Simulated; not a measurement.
# Screening in NaNbO3 (R-3)

Aim: the electronic dielectric constant of NaNbO3 (R-3) by perturbation theory, a sum over states and the RPA step of G0W0.

Method: linear response on LDA, plane waves, PAW.

**1. The starting structure**

Symmetry: R-3, No. 148, trigonal system. Conventional cell: a = 5.335 Å, b = 5.335 Å, c = 15.611 Å, α = 90.00°, β = 90.00°, γ = 120.00°. Nearest to Na lie 6 O at 2.37 to 2.46 Å. Nearest to Nb lie 6 O at 1.89 to 2.11 Å. Nearest to O lie 2 Nb at 1.89 to 2.11 Å and 2 Na at 2.37 to 2.46 Å. Farther neighbours and most contacts between anions are not listed.

Geometry: measured cell, ions relaxed with LDA. The runs that relaxed it are not among those shown. The default PAW set here is soft_2. Its files were made with PBE.

**2. Response to a homogeneous field**

ε∞ sets how strongly the crystal screens. Perturbation theory gives it with local fields and without a sum over empty bands.

This step: dielectric response by perturbation theory, LDA, plane waves, PAW.

Input file input.yaml:

```yaml
crystal:
  lattice:
    - [2.6675, 1.5400818431, 5.2036666667]
    - [-2.6675, 1.5400818431, 5.2036666667]
    - [0.0, -3.0801636861, 5.2036666667]
  atoms:
    - { symbol: Na, position: [0.3582440726, 0.3582440726, 0.3582440726] }
    - { symbol: Na, position: [0.6417559274, 0.6417559274, 0.6417559274] }
    - { symbol: Nb, position: [0.149572231, 0.149572231, 0.149572231] }
    - { symbol: Nb, position: [0.850427769, 0.850427769, 0.850427769] }
    - { symbol: O, position: [0.5598637174, 0.9713129731, 0.1832226027] }
    - { symbol: O, position: [0.1832226027, 0.5598637174, 0.9713129731] }
    - { symbol: O, position: [0.9713129731, 0.1832226027, 0.5598637174] }
    - { symbol: O, position: [0.4401362826, 0.0286870269, 0.8167773973] }
    - { symbol: O, position: [0.8167773973, 0.4401362826, 0.0286870269] }
    - { symbol: O, position: [0.0286870269, 0.8167773973, 0.4401362826] }
kpoints:
  mp_grid: { grid: [6, 6, 6] }
hamiltonian:
  xc: lda
scf:
  occupations: { method: fixed }
dielectric: {}
```

Launch:

```
dft run input.yaml --threads 3 --pin off --max-ram 92160MiB --backend cuda --events-out ev --progress --plain --runs-dir out --devices 1 --max-vram 13GiB
```

Numbers of over 12 decimals in the logs are rounded to 6 here.

The program printed:

```text
GPUs: using 1 of 1 available (devices: 1).
Engine: dft, x86_64-unknown-linux-gnu
Pseudopotentials: kind: paw
Pseudopotential: Na, paw, valence charge 9, recommended cutoff 420 eV (normal), Na.paw
Pseudopotential: Nb, paw, valence charge 13, recommended cutoff 420 eV (normal), Nb.paw
Pseudopotential: O, paw, valence charge 6, recommended cutoff 420 eV (normal), O.paw
Functional definition: SPW92
  exchange = slater_x
  correlation = pw_c
device memory: the entry about to start is reckoned to put 3.9 GiB on a device that reports 51.8 GiB free (of which the cap on the GPU budget leaves the run 13.0 GiB)
GPU FFT provider: cuFFT
GPU libraries: cuBLAS 13.8.2, cuFFT 12.4.0, cuSOLVER 12.3.4
Crystal: 10 atoms, lattice volume = 128.265 Å³
Basis set: ecut = 420 eV, 2489 PW (Γ), exchange–correlation on 90×90×90 points (8 copies of the dense FFT grid, shifted against one another)
Bands: 50, of which v1, the nominal top of the filled ones, is band 40 counted from 1 (39 counted from 0)
Symmetry: 6 space group operations
k-points: 112 of 216 (irreducible under 1 space group operation, time reversal used)
Non-local potential: Na, projectors of the file, l = 0: 3, l = 1: 2, l = 2: 1
Non-local potential: Nb, projectors of the file, l = 0: 3, l = 1: 2, l = 2: 2, l = 3: 1
Non-local potential: O, projectors of the file, l = 0: 2, l = 1: 2, l = 2: 1
PAW form: soft (Blöchl's): semilocal exchange-correlation on the pseudo side does not see the compensation charge
PAW frozen core: Na, regenerated for the run's functional, and the local potential with it (the file was generated under x = pbe(κ = 0.804, μ = 0.219515), c = pbe(β = 0.066725))
PAW frozen core: Nb, regenerated for the run's functional, and the local potential with it (the file was generated under x = pbe(κ = 0.804, μ = 0.219515), c = pbe(β = 0.066725))
PAW frozen core: O, regenerated for the run's functional, and the local potential with it (the file was generated under x = pbe(κ = 0.804, μ = 0.219515), c = pbe(β = 0.066725))
PAW one-centre angular grid: Na, 110 points (default); XC on 64 Gauss nodes
PAW one-centre angular grid: Nb, 590 points (default); XC on 64 Gauss nodes
PAW one-centre angular grid: O, 110 points (default); XC on 64 Gauss nodes
Initial density: superposition of atomic densities (neutral atoms: chi_scale 0, normalization atom), corrected by the library's trained network
Initial wavefunctions: pseudopotential atomic-orbital guess
GPU buffer pool allocated for 91125 grid points (all kernels)
GPU transforms: local potential and band sums: pruned to the plane-wave sphere, on 45×45×45
Functional: x = slater, c = lda
SCF iter   1: F=—  HF=-15160.517049 eV  |F-HF|=—  |Δ(HF+E_count)|=         —  Δρ=1.88e-2  dr2=4.06e-1  ethr=1.77e-3  ⟨swp⟩=5.0  Hψ=18817  notcnv=0  defer=860
preconditioner: auto → Resta (q_TF=auto, 2.522 Å⁻¹)  ε∞=4.2  [insulator: Δε(μ)=3.903 eV  Ē_g=14.259 eV  n_scr=34 (ndim 8)  ℏωp=25.4 eV  f_vac=0.115  ε∞_Penn≈4.2]
SCF iter   2: F=—  HF=-15160.433138 eV  |F-HF|=—  |Δ(HF+E_count)|=   8.39e-2  Δρ=7.57e-3  dr2=6.70e-2  ethr=5.08e-4  ⟨swp⟩=2.0  Hψ=8797  notcnv=0  defer=831
SCF iter   3: F=—  HF=-15160.419810 eV  |F-HF|=—  |Δ(HF+E_count)|=   1.33e-2  Δρ=2.72e-3  dr2=8.51e-3  ethr=8.38e-5  ⟨swp⟩=2.0  Hψ=7487  notcnv=0  defer=896
SCF iter   4: F=—  HF=-15160.417409 eV  |F-HF|=—  |Δ(HF+E_count)|=   2.40e-3  Δρ=5.50e-4  dr2=3.74e-4  ethr=1.06e-5  ⟨swp⟩=2.0  Hψ=7403  notcnv=0  defer=896
SCF iter   5: F=—  HF=-15160.417256 eV  |F-HF|=—  |Δ(HF+E_count)|=   1.53e-4  Δρ=1.19e-4  dr2=2.41e-5  ethr=4.67e-7  ⟨swp⟩=2.7  Hψ=7550  notcnv=0  defer=460
SCF iter   6: F=—  HF=-15160.417237 eV  |F-HF|=—  |Δ(HF+E_count)|=   1.86e-5  Δρ=3.58e-5  dr2=1.56e-6  ethr=3.01e-8  ⟨swp⟩=2.0  Hψ=7176  notcnv=0  defer=437
SCF iter   7: F=—  HF=-15160.417384 eV  |F-HF|=—  |Δ(HF+E_count)|=   1.47e-4  Δρ=5.10e-6  dr2=3.12e-8  ethr=1.95e-9  ⟨swp⟩=2.0  Hψ=7035  notcnv=0  defer=437
SCF iter   8: F=—  HF=-15160.417384 eV  |F-HF|=—  |Δ(HF+E_count)|=   8.59e-9  Δρ=1.39e-6  dr2=1.43e-9  ethr=3.89e-11  ⟨swp⟩=2.0  Hψ=9195  notcnv=0  defer=437
SCF iter   9: F=-15160.417384 eV  HF=-15160.417384 eV  |F-HF|=9.09e-12  |Δ(HF+E_count)|=  2.06e-10  Δρ=2.28e-7  dr2=8.97e-11  ethr=1.00e-12  ⟨swp⟩=9.9  Hψ=20423  notcnv=0
SCF 1 converged in 9 iterations: F = -15160.417384 eV  dr2 = 8.97e-11
  greatest PAW one-centre occupation: 0.999 electrons in one spin orbital (limit 2), on the Na atom at site 1 (counted from 0), in its partial waves of l = 0
the response reads at least the filled bands of the reference SCF and the lowest empty band at each k-point, and that SCF's band table does not vouch for those bands. The notice of the band table in this run's record says why
device memory: the entry about to start is reckoned to put 1.0 GiB on a device that reports 53.3 GiB free (of which the cap on the GPU budget leaves the run 12.8 GiB)
NSCF: frozen V_eff on 1 k-points
device memory: the entry about to start is reckoned to put 1.0 GiB on a device that reports 53.3 GiB free (of which the cap on the GPU budget leaves the run 12.8 GiB)
NSCF: frozen V_eff on 1 k-points
device memory: the entry about to start is reckoned to put 1.0 GiB on a device that reports 53.3 GiB free (of which the cap on the GPU budget leaves the run 12.8 GiB)
NSCF: frozen V_eff on 1 k-points
device memory: the entry about to start is reckoned to put 1.0 GiB on a device that reports 53.2 GiB free (of which the cap on the GPU budget leaves the run 12.8 GiB)
NSCF: frozen V_eff on 1 k-points
device memory: the entry about to start is reckoned to put 1.0 GiB on a device that reports 53.2 GiB free (of which the cap on the GPU budget leaves the run 12.8 GiB)
NSCF: frozen V_eff on 1 k-points
device memory: the entry about to start is reckoned to put 1.0 GiB on a device that reports 53.0 GiB free (of which the cap on the GPU budget leaves the run 12.8 GiB)
NSCF: frozen V_eff on 1 k-points
device memory: the entry about to start is reckoned to put 0.1 GiB (of the 0.3 GiB reckoned in all, the device holds 0.2 GiB already) on a device that reports 52.9 GiB free (of which the cap on the GPU budget leaves the run 12.8 GiB)
device memory: the entry about to start is reckoned to put 3.2 GiB (of the 3.4 GiB reckoned in all, the device holds 0.2 GiB already) on a device that reports 52.8 GiB free (of which the cap on the GPU budget leaves the run 12.8 GiB)
DFPT response loops at Γ: preconditioner auto → none (the input reference at scf.mixing.eps_inf says where Resta's filter doesn't serve); β = 0.50; Broyden in place of MSR1
SCF converged after 9 iterations
Free energy (F): -15160.417384 eV
Harris-Foulkes:  -15160.417384 eV  (|F-HF|=9.09e-12)
Internal energy: -15160.417384 eV  (E = F + TS)
E sigma→0 (E₀):  -15160.417384 eV
Fermi energy:    5.531762 eV
--- Per-component energies (eV) ---
  E_band       = -816.335907
  E_kinetic    = 2077.834460
  E_local      = -6810.773948  (includes V_loc(G=0)·N_el)
  E_nonlocal   = 770.926661
  E_hartree    = 2374.898278
  E_xc         = -861.251809
  E_vxc        = -1085.266937  (∫ρ·V_xc dr)
  E_paw        = -7298.685409  (= ΣΔE_a)
  E_vpaw       = -518.867493  (= ΣTr[D̂ρ^β])
  E_aug_tail   = 0.014990  (compensation charges beyond the density's cutoff)
  E_ewald      = -5415.095306
  E_core_change = 1.714698  (= ΣΔE_core)
  E_smearing   = -0.000000  (= −TS)
  E_closure    = -0.000000  (closes the sum)
  Σ components = -15160.417384   (vs F -15160.417384, Δ=0.00e0)
--- Band table (eV; the first three rows and the last of 112) ---
  k-point 0: bands = [... 36 lower, 5.1226, 5.3739, 5.3739, 5.4291, 10.1655, 10.1669, 10.5515, 10.5515, ... 6 higher]
  k-point 1: bands = [... 36 lower, 5.1169, 5.2635, 5.3854, 5.4774, 10.0111, 10.1127, 10.3892, 10.5003, ... 6 higher]
  k-point 2: bands = [... 36 lower, 5.1053, 5.2453, 5.3804, 5.4761, 9.8112, 9.9581, 10.2755, 10.4715, ... 6 higher]
  k-point 111: bands = [... 36 lower, 5.1397, 5.4090, 5.4153, 5.4153, 9.9622, 10.4434, 10.5494, 10.5494, ... 6 higher]
--- Dielectric response (ions clamped): 2 representative field directions + reference, on 112 of 216 k-points (Σ response iterations 19) ---
  k mesh reduced under 1 symmetry operation, with k and −k counted as one. Each operation leaves every solved perturbation unchanged. A smaller set is not considered because the run solves the response to a homogeneous field
  ε∞ (high-frequency dielectric tensor):
        4.541106    -0.000000     0.000000
        0.000000     4.541106    -0.000000
       -0.000000    -0.000000     2.941053
  Born effective charges Z* (e; rows j = field, columns β = displacement):
    site 0:
         1.13050   -0.00274    0.00000
         0.00274    1.13050    0.00000
        -0.00000    0.00000    1.42722
    site 1:
         1.13050   -0.00274    0.00000
         0.00274    1.13050    0.00000
        -0.00000    0.00000    1.42722
    site 2:
         6.66091   -0.15459    0.00000
         0.15459    6.66091   -0.00000
        -0.00000   -0.00000    2.71744
    site 3:
         6.66091   -0.15459    0.00000
         0.15459    6.66091   -0.00000
        -0.00000   -0.00000    2.71744
    site 4:
        -3.07877   -1.29897   -0.12300
        -1.40386   -2.11549    0.30870
        -0.07025    0.33566   -1.38155
    site 5:
        -3.52667    1.14526   -0.20584
         1.04038   -1.66760   -0.26087
        -0.25557   -0.22867   -1.38155
    site 6:
        -1.18595    0.31104    0.32884
         0.20615   -4.00831   -0.04783
         0.32582   -0.10700   -1.38155
    site 7:
        -3.07877   -1.29897   -0.12300
        -1.40386   -2.11549    0.30870
        -0.07025    0.33566   -1.38155
    site 8:
        -3.52667    1.14526   -0.20584
         1.04038   -1.66760   -0.26087
        -0.25557   -0.22867   -1.38155
    site 9:
        -1.18595    0.31104    0.32884
         0.20615   -4.00831   -0.04783
         0.32582   -0.10700   -1.38155
  Z* charge neutrality: 1.339e-5 e pre-enforcement
  k-mesh period / interband length: 32.0 Å / 1.22 Å = 26.17 at k = (-0.5000, 0.0000, -0.5000), direct gap 4.129 eV — 14 or more, which is no proof of convergence
```

Elapsed: 44 s, on 1 × NVIDIA H100 80GB HBM3 (shared by 6 runs) with 3 threads of AMD EPYC 7R13 (Zen 3), shared host; peak memory 2.8 GiB; 83 s of CPU time.

One over ε∞ averages 0.26, near the quarter of exact exchange in PBE0.

High-frequency dielectric tensor:

```
4.54 0.00 0.00
0.00 4.54 0.00
0.00 0.00 2.94
```

Born effective charge (e), principal values of the symmetric part by kind of site:

```
atom  atoms with these values    low  middle   high   mean
 Na1                        2   1.13    1.13   1.43   1.23
 Nb3                        2   2.72    6.66   6.66   5.35
  O5                        6  -4.04   -1.61  -0.93  -2.19
```

In full for O5:

```
-3.08 -1.30 -0.12
-1.40 -2.12  0.31
-0.07  0.34 -1.38
```

**3. Independent-particle spectrum**

The independent-particle spectrum shows where the oscillator strength lies, before excitons and local fields.

This step: independent-particle optics on LDA, plane waves, PAW.

Changes to input.yaml since step 2:

```diff
@@ -22,2 +22,4 @@
   occupations: { method: fixed }
-dielectric: {}
+  n_extra_bands: 87
+output:
+  optics: { e_range: [0, 25], de: 0.1, sigma: 0.2 }
```

The program printed:

```text
[...]
GPUs: using 1 of 1 available (devices: 1).
[...]
GPU FFT provider: cuFFT
GPU libraries: cuBLAS 13.8.2, cuFFT 12.4.0, cuSOLVER 12.3.4
Crystal: 10 atoms, lattice volume = 128.265 Å³
Basis set: ecut = 420 eV, 2489 PW (Γ)
Bands: 127, of which v1, the nominal top of the filled ones, is band 40 counted from 1 (39 counted from 0)
Symmetry: 6 space group operations
[...]
k-points: 40 of 216
[...]
GPU buffer pool allocated for 91125 grid points (all kernels)
[...]
SCF iter   1: F=—  HF=-15160.517643 eV  |F-HF|=—  |Δ(HF+E_count)|=         —  Δρ=1.88e-2  dr2=4.06e-1  ethr=1.77e-3  ⟨swp⟩=4.0  Hψ=17855  notcnv=0  defer=3246
[...]
SCF iter   9: F=-15160.417384 eV  HF=-15160.417384 eV  |F-HF|=1.82e-12  |Δ(HF+E_count)|=  1.60e-10  Δρ=1.04e-7  dr2=9.81e-12  ethr=1.00e-12  ⟨swp⟩=11.7  Hψ=37441  notcnv=0
SCF 1 converged in 9 iterations: F = -15160.417384 eV  dr2 = 9.81e-12
[...]
Optics k sum: 0 of 40 k-points
Optics k sum: 2 of 40 k-points
[...]
Optics k sum: 40 of 40 k-points
[...]
SCF converged after 9 iterations
Free energy (F): -15160.417384 eV
[...]
Internal energy: -15160.417384 eV  (E = F + TS)
E sigma→0 (E₀):  -15160.417384 eV
Fermi energy:    5.531763 eV
[...]
--- Band table (eV; the first three rows and the last of 40) ---
  k-point 0: bands = [... 36 lower, 5.1226, 5.3739, 5.3739, 5.4291, 10.1655, 10.1669, 10.5516, 10.5516, ... 83 higher]
  k-point 1: bands = [... 36 lower, 5.1169, 5.2635, 5.3854, 5.4774, 10.0111, 10.1127, 10.3892, 10.5003, ... 83 higher]
  k-point 2: bands = [... 36 lower, 5.1053, 5.2453, 5.3804, 5.4761, 9.8112, 9.9581, 10.2755, 10.4715, ... 83 higher]
  k-point 39: bands = [... 36 lower, 5.1397, 5.4091, 5.4153, 5.4153, 9.9622, 10.4434, 10.5494, 10.5494, ... 83 higher]
```

The job ended after 57 s (1 × NVIDIA H100 80GB HBM3 (shared by 6 runs) with 3 threads; peak memory 2.4 GiB).

This step gave:

```
ε∞ without local fields (xx, yy, zz)                                   : 5.029, 5.029, 3.990
electrons in the f-sum (xx, yy, zz)                                    : 50.60, 50.60, 50.68
bands in the explicit sum (the static value is completed to all bands) : 127
```

The sum gives ε∞ = 5.03 and 3.99 without local fields.

The ε₂ has structure finer than the step of the table below, so its rows give means over 1 eV, whole bins alone (the curve runs from 0 to 25 eV). Peaks (eV: height): xx=yy 4.7: 9.72, 8.8: 6.72; zz 5.4: 5.00, 9.1: 6.57.

Independent particles, no local fields, Gaussian width 0.2 eV. Table of ε₂ by photon energy; means over each step:

```
photon energy (eV)  xx=yy     zz
                 3      0      0
                 4   1.15  0.206
                 5   8.37   3.23
                 6   5.76   3.19
                 7   3.26   3.23
                 8   5.25   4.14
                 9   5.65   5.70
                10   2.65   3.97
                11   2.11   2.47
                12   1.67   1.40
                13   1.32   1.18
                14   1.18   1.19
                15   1.08   1.33
                16   1.14   1.27
                17   1.05   1.15
                18  0.765  0.743
                19  0.858   1.07
                20   1.29   1.13
                21  0.813  0.823
                22  0.740  0.912
                23  0.735   1.00
                24  0.690  0.772
```

The loss function has structure finer than the step of the table below, so its rows give means over 1 eV, whole bins alone (the curve runs from 0 to 25 eV). Peaks (eV: height): xx=yy 14.6: 0.845, 17.7: 0.975, 21.0: 1.09; zz 12.4: 0.882, 17.6: 0.931, 20.6: 0.836, 23.8: 0.915.

Independent particles, no local fields, Gaussian width 0.2 eV. Table of loss function by photon energy; means over each step:

```
photon energy (eV)    xx=yy       zz
                 3        0        0
                 4  0.00687  0.00489
                 5   0.0787   0.0594
                 6    0.170    0.143
                 7    0.199    0.111
                 8    0.146    0.137
                 9    0.168    0.152
                10    0.349    0.252
                11    0.464    0.389
                12    0.599    0.713
                13    0.758    0.723
                14    0.773    0.615
                15    0.750    0.559
                16    0.712    0.624
                17    0.813    0.738
                18    0.822    0.725
                19    0.579    0.490
                20    0.600    0.692
                21     1.00    0.744
                22    0.847    0.611
                23    0.836    0.744
                24    0.831    0.861
```

Independent particles, no local fields, Gaussian width 0.2 eV. The ε₁ by photon energy:

```
photon energy (eV)    xx=yy      zz
                 0     4.98    3.94
                 1     5.08    3.99
                 2     5.41    4.16
                 3     6.22    4.54
                 4     9.20    5.58
                 5     5.14    7.27
                 6     1.23    3.20
                 7     2.13    4.54
                 8     2.56    3.77
                 9   -0.889    2.47
                10   -0.400  -0.466
                11   -0.372  -0.558
                12  -0.0776  -0.209
                13   0.0280   0.500
                14    0.449   0.763
                15    0.573   0.777
                16    0.556   0.691
                17    0.402   0.492
                18    0.595   0.701
                19    0.863    1.03
                20    0.824   0.695
                21    0.347   0.678
                22    0.580   0.852
                23    0.573   0.536
                24    0.604   0.538
                25    0.559   0.552
```

[end of part 1 of 2]

[Paths, hosts, dates, memory and timing lines, banners, echoed tables and standing remarks are left out of the program output.]

[Logs are printed without paths, hosts, clocks, repeated set-up lines and the standing remarks that a program may print on its own settings, such as how far it seeks lower states.]

[Runs of the session that timed out or met a known fault of the program may be left out.]

[Cells called generated may have been cut or substituted from an entry of the Crystallography Open Database or the Materials Project.]

[Hosts, paths, dates, database ids (printed as entryN), source tags and the programs' standing remarks are cut or masked in the printed files.]
